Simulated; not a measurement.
# Y_Al in AlN (P6_3mc), charge 0, part 2 of 2

How does the lattice of AlN (P6_3mc) respond to Y_Al at charge 0, and which states lie at the filling edge? The model is a cell of 72 host atoms with 1 Al taken out and 1 Y put in.

Plane-wave PAW DFT, r2SCAN; relaxation and single points of a defect supercell.

So far: Starting point; Relaxing the atoms, r2SCAN.

## (3) Single point

Level of this step: plane-wave PAW DFT, r2SCAN; single point of a neutral defect supercell on the structure relaxed with r2SCAN; PAW set soft_1.

The relaxed structure is kept and the sampling changed to a 2×2×2 shifted mesh. This run also reports how far each state near the gap is spread.

The sampling is now a 2×2×2 shifted mesh.

q0.point/input.yaml reads:

```yaml
crystal:
  checkpoint: "../q0.relax.run"
  host: checkpoint
basis:
  ecutwfc: 500
  xc_grid: 2
hamiltonian:
  xc: r2scan
  pseudopotentials: { kind: paw, paw: { folder: soft_1 } }
kpoints:
  mp_grid: { grid: [2, 2, 2], shift: [0.5, 0.5, 0.5] }
scf:
  occupations: { method: fermi_dirac, width: 0.01 }
  max_iter: 60
output:
  forces: true
  eigenvalues: true
  charged_corrections:
    epsilon: [4.49, 4.49, 4.72]
    static_epsilon: [8.15, 8.15, 9.65]
    defect_position: [0.444444, 0.555556, 0.499602]
  eigenstates: { localisation: true }
  populations: true
  band_densities: [{ bands: [v1, v1] }, { bands: [c1, c1] }]
  write_density: true
  write_potential: true
  volumetric_format: npy
checkpoint:
  read: "../q0.relax.run"
  write: "../q0.point.run"
  compress: false
  write_wavefunctions: false
  write_every: 100000
```

Run with:

```bash
> dft run input.yaml --threads 4 --pin off --max-ram 7536MiB --backend cpu --events-out ev --progress --plain --runs-dir out
```

Numbers of over 12 decimals in the logs are rounded to 6 here.

Output:

```text
[...]
crystal.checkpoint: the structure is that of <dir>, a `relax` run, at its step 6: its result, under r2scan at a charge of 0 e; 72 atoms read, 0 with a starting moment; crystal.structure_sha256 for this input is
[...]
Crystal: 72 atoms, lattice volume = 748.907 Å³
Basis set: ecut = 500 eV, 18913 PW (Γ), exchange–correlation on 144×144×150 points (8 copies of the dense FFT grid, shifted against one another)
Bands: 220, of which v1, the nominal top of the filled ones, is band 148 counted from 1 (147 counted from 0)
Symmetry: 1 space group operations
[...]
k-points: 4 of 8 (time reversal used)
[...]
SCF iter   6: F=-36743.152013 eV  HF=-36743.152013 eV  |F-HF|=6.43e-9  |Δ(HF+E_count)|=   2.01e-7  Δρ=2.51e-6  dr2=3.30e-8  dr2_τ=3.67e-9  ethr=3.38e-11  ⟨swp⟩=10.5  Hψ=6213  notcnv=0
SCF 1 converged in 6 iterations: F = -36743.152013 eV  dr2 = 3.30e-8
[...]
SCF converged after 6 iterations
Free energy (F): -36743.152013 eV
[...]
Internal energy: -36743.152013 eV  (E = F + TS)
E sigma→0 (E₀):  -36743.152013 eV
Fermi energy:    9.979635 eV
[...]
--- Forces (eV/Å), atoms counted from 1 ---
  atom   1  Al     0.02372269    -0.02013009    -0.02575365
  atom   2  Al     0.01350990     0.02422385     0.00445610
  [... 6 atoms left out ...]
  atom   9  Al     0.02924492    -0.02325237    -0.04245033
  [... 1 atom left out ...]
  atom  11  N      0.07241657    -0.03686053     0.03318828
  [... 21 atoms left out ...]
  atom  33  Al     0.04009766    -0.02012511    -0.02002955
  atom  34  Y     -0.12240012     0.06964577    -0.07333240
  atom  35  N      0.08175545    -0.04533811     0.01401317
  atom  36  N     -0.05560087     0.02886835     0.04602375
  [... 3 atoms left out ...]
  atom  40  N     -0.04581855     0.02305492     0.07949958
  atom  41  Al     0.03934667    -0.01087492    -0.04165894
  [... 1 atom left out ...]
  atom  43  N      0.06776180    -0.04694882     0.02403804
  [... 22 atoms left out ...]
  atom  66  Al    -0.01564222    -0.01431504     0.01353227
  [... 6 atoms left out ...]
  max |Σ_I F_I| component: 2.12e-2 eV/Å
--- Band table (eV) ---
[...]
[... further k-points left out ...]
--- Löwdin populations: 72 sites ---
  site symbol       q [e]
     0     Al      1.8611
     1     Al      1.8714
  [... 6 atoms left out ...]
     8     Al      1.8673
  [... 1 atom left out ...]
    10      N      6.0027
  [... 21 atoms left out ...]
    32     Al      1.8671
    33      Y     10.0584
    34      N      6.0000
    35      N      6.0446
  [... 3 atoms left out ...]
    39      N      6.0104
    40     Al      1.8673
  [... 1 atom left out ...]
    42      N      6.0027
  [... 22 atoms left out ...]
    65     Al      1.8713
  [... 6 atoms left out ...]
  spilling = 0.008200 (of n_electrons = 296.000000)
--- Band densities, each state counted as filled ---
  window                                       electrons  max residual (eV)  cut levels
  bands: [v1, v1]                               2.000000            8.1e-10           0
  bands: [c1, c1]                               2.000000             8.7e-5           0
```

It took 82 s on 4 threads of Arm Neoverse V1, shared host; peak memory 4 GiB; 5.1 min of CPU time.

Reading the cycles: dr2 is the Hartree energy of the density residual (eV), the measure of convergence; HF is the Harris–Foulkes estimate of the energy, which meets the free energy F at convergence.

Under r2SCAN at a 2×2×2 shifted mesh the largest force component on this structure is 0.12 eV/Å, so it isn't at rest in these settings.

States next to the filling edge at the first k-point, on the run's own zero (eigenstates.tsv). The participation number counts the atoms that a state is spread over, of 72; bands count from 0.

| spin | band | energy (eV) | occupation | participation | largest share on | share |
| --- | --- | --- | --- | --- | --- | --- |
| both | 142 | 6.763 | 2.00 | 40.4 | N32 | 0.04 |
| both | 143 | 6.839 | 2.00 | 38.3 | N11 | 0.05 |
| both | 144 | 6.927 | 2.00 | 36.2 | N35 | 0.07 |
| both | 145 | 7.001 | 2.00 | 13.2 | N40 | 0.21 |
| both | 146 | 7.164 | 2.00 | 13.2 | N43 | 0.15 |
| both | 147 | 7.300 | 2.00 | 8.3 | N35 | 0.25 |
| both | 148 | 12.711 | 0.00 | 17.0 | Y34 | 0.20 |
| both | 149 | 12.874 | 0.00 | 14.3 | Y34 | 0.23 |
| both | 150 | 13.063 | 0.00 | 14.4 | Y34 | 0.23 |
| both | 151 | 13.170 | 0.00 | 54.0 | Y34 | 0.07 |
| both | 152 | 13.227 | 0.00 | 34.4 | Y34 | 0.13 |

Under r2SCAN at the first k-point of a 2×2×2 shifted mesh, the highest filled state is spread over 8 of 72 atoms, and the lowest empty one, 5.41 eV above it, is spread over 17 of 72 atoms.

Valence electrons by atom (Löwdin), nearest atoms first, with the excess over far atoms of the same element, which can also hold differences between inequivalent host sites (the log counts sites from 0):

| atom | distance from the centre (Å) | electrons | excess |
| --- | --- | --- | --- |
| Y34 | 0.03 | 10.058 | - |
| N43 | 2.15 | 6.003 | -0.071 |
| N35 | 2.15 | 6.000 | -0.073 |
| N11 | 2.15 | 6.003 | -0.071 |
| N40 | 2.16 | 6.010 | -0.063 |
| N36 | 3.02 | 6.045 | -0.029 |
| Al41 | 3.14 | 1.867 | 0.006 |
| Al66 | 3.14 | 1.871 | 0.011 |

Smooth density of the highest filled band in the ac plane at fractional y = 0.556, through the centre, with atoms of Al and N and Y within 0.45 Å of it.

Ten steps, logarithmic in the rise over the least value, from '0' (0.000 Å⁻³) to '9' (0.057 Å⁻³), each cell a mean:
```
00000000000000000000000000
00000000100000000000000000
00000000000000000000000000
00000000000000000000000000
01110000011001000000010000
12320000123233210001221000
13431000135554210001442100
01354100123233100024421000
00343100000000000013410000
00121011234234321001210000
10000234468678643210001100
42001356679799765431013312
54112468877568777542024424
54124268874125676543124424
32123346653014565433113313
21001123431002332221001111
11111001100000011101110000
01455310123223200234421000
13587521257676421357743100
36766421357676421246675201
36752100234244310112564201
24431000011011100001343100
12210000000000000000121000
00000000000000000000000000
```
Columns run along a (9.3 Å), rows up along c (10.0 Å). Atoms in or near the plane, at fractional coordinates: Al at (0.11, 0.50), N at (0.11, 0.19), Al at (0.11, 0.00), N at (0.11, 0.69), Y at (0.44, 0.50), N at (0.44, 0.20), Al at (0.44, 0.00), N at (0.44, 0.72), Al at (0.78, 0.50), N at (0.78, 0.19), Al at (0.78, 0.00), N at (0.78, 0.69).

Smooth density of the lowest empty band in the ac plane at fractional y = 0.556, through the centre, with atoms of Al and N and Y within 0.45 Å of it.

Ten steps, logarithmic in the rise over the least value, from '0' (0.000 Å⁻³) to '9' (0.055 Å⁻³), each cell a mean:
```
11000000011001100000000000
01211000011111000011221000
12221111111111121112232101
33211223322012333221233333
43101234443134444320134555
43333234445566443323344555
33665212236786322146653444
14675123325664244247863132
13553355544444666535753122
22213566665456788763232222
22114666666667888875122222
11014666677777777774112221
11112443589888545553112100
11233321378577402344432100
12334432245234213444432100
11233443222101234444322111
11112344310001234432111111
01231133211321133212320011
03565112114553122136652010
04665101115663011036652011
12453011102431011013431122
21110012210000111101112232
32101122221001221111012223
21001111121001211110011111
```
Columns run along a (9.3 Å), rows up along c (10.0 Å). Atoms in or near the plane, at fractional coordinates: Al at (0.11, 0.50), N at (0.11, 0.19), Al at (0.11, 0.00), N at (0.11, 0.69), Y at (0.44, 0.50), N at (0.44, 0.20), Al at (0.44, 0.00), N at (0.44, 0.72), Al at (0.78, 0.50), N at (0.78, 0.19), Al at (0.78, 0.00), N at (0.78, 0.69).

Valence density in the ac plane at fractional y = 0.556, through the centre, with atoms of Al and N and Y within 0.45 Å of it. It is the smooth field of the valence electrons, not physical close to the nuclei.

Ten even steps from '0' (0.1 e/Å³) to '9' (3.4 e/Å³), each cell a mean:
```
00000011100000011100000111
00000011100000011000000111
00000000000000000000000000
00000000000000000000000000
00000000001111000000000000
01332100014763100012321000
14885100026995100137962000
14996200014873100038983000
02553100001221000014641000
00111000001221000001110000
00000000015773000000000000
00000000039997200000000000
00000000028996100000000111
00000000013652000000000111
00000000000100000000000000
00000000000000000000000000
00000000000000000000000000
01231000012431000012321000
14885100026984100026873100
15996100016984100037983100
02563100012442000014641000
01111000001110000001210000
00000000000000000000000000
00000000000000000000000000
```
Columns run along a (9.3 Å), rows up along c (10.0 Å). Atoms in or near the plane, at fractional coordinates: Al at (0.11, 0.50), N at (0.11, 0.19), Al at (0.11, 0.00), N at (0.11, 0.69), Y at (0.44, 0.50), N at (0.44, 0.20), Al at (0.44, 0.00), N at (0.44, 0.72), Al at (0.78, 0.50), N at (0.78, 0.19), Al at (0.78, 0.00), N at (0.78, 0.69).

From the caveats of place-levels on the r2SCAN run of this state at a 2×2×2 shifted mesh, each cut to its opening words:

- charge 0: its displacements don't fall off away from the defect: farther atoms stand 0.017 Å off the host's places

## (4) Summary of results

| Property | Result |
| --- | --- |
| charge | 0 |
| total moment | none, the run has no spin polarisation |
| energy gained in the first finished relaxation of this state as set up | 6.34 eV, from the randomly displaced start |
| largest displacement from the ideal sites | 0.26 Å |
| neighbours of Y34 | N 2.13, N 2.14, N 2.14, N 2.19, N 2.98, Al 3.12, Al 3.12, Al 3.12, Al 3.14, Al 3.15, Al 3.15, Al 3.15, Al 3.16, Al 3.16 Å |
| move of Y34 off its site | 0.03 Å |
| highest filled state at the first k-point | spread over 8 of 72 atoms |
| lowest empty state at the first k-point | 5.41 eV above it, spread over 17 of 72 atoms |

At charge 0 the cell relaxes by 6.34 eV from its start (a figure that depends in part on that start) in its first finished relaxation; after the last one (r2SCAN) atoms stand up to 0.26 Å from the ideal sites; at the first k-point the highest filled state is spread over 8 of 72 atoms and the lowest empty one lies 5.41 eV above it. place-levels (r2SCAN) holds charge 0 at 0 μB, and puts (+1/0) at -0.11 eV (with band filling) and (0/−1) at 5.21 eV above the valence top, with a gap of 4.88 eV. The energy fell by 6.336 eV from the randomly displaced start; against the sites as typed, N35 ends farthest off, by 0.26 Å, once the mean shift is taken out. What this leaves open: r2SCAN makes the gap too small and tends to spread out bound carriers; force components of up to 0.12 eV/Å remain in a run at the final settings.

[Logs are printed without paths, hosts, clocks, repeated set-up lines and the standing remarks that a program may print on its own settings, such as how far it seeks lower states.]

[Hosts, paths, dates, database ids (printed as entryN), source tags and the programs' standing remarks are cut or masked in the printed files.]

[A defect's name tells the site on which it was built; relaxed atoms can leave that site.]

[For some hosts the program warned that the k-mesh of the response run may be too coarse for force constants and the static dielectric constant; such warnings are not shown here.]
